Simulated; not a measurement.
Computed results, one entry a study.

```xyz
4
Lattice="3.143 0.000 0.000 -1.572 2.722 0.000 0.000 0.000 5.093" Properties=species:S:1:pos:R:3 pbc="T T T" subject="AlGaN2 (P3m1) as a reference phase" method="plane-wave PAW DFT, r2SCAN; relaxation of a reference phase for chemical potentials; PAW set soft_1" program="unnamed code" settings="cutoff 500 eV, 10×10×5 k-mesh, smearing width 0.01 eV, PAW set soft 1" cost="1 run, 8.4 s in all on 4 threads of Arm Neoverse V1, shared host (the runs of this entry)" formation_energy_from_al_fcc_ga_alpha_ga_cmce_and_n_n2_molecule="-1.132 eV/atom" volume_per_atom_start_and_end="10.92 and 10.90 Å³" cell_vectors_at_the_end_lengths="3.143, 3.143, 5.093 Å"
Al    0.000    0.000    5.089
Ga    1.572    0.907    2.533
N     1.572    0.907    0.571
N     0.000    0.000    3.196
```

[Logs are printed without paths, hosts, clocks, repeated set-up lines and the standing remarks that a program may print on its own settings, such as how far it seeks lower states.]

[Hosts, paths, dates, database ids (printed as entryN), source tags and the programs' standing remarks are cut or masked in the printed files.]
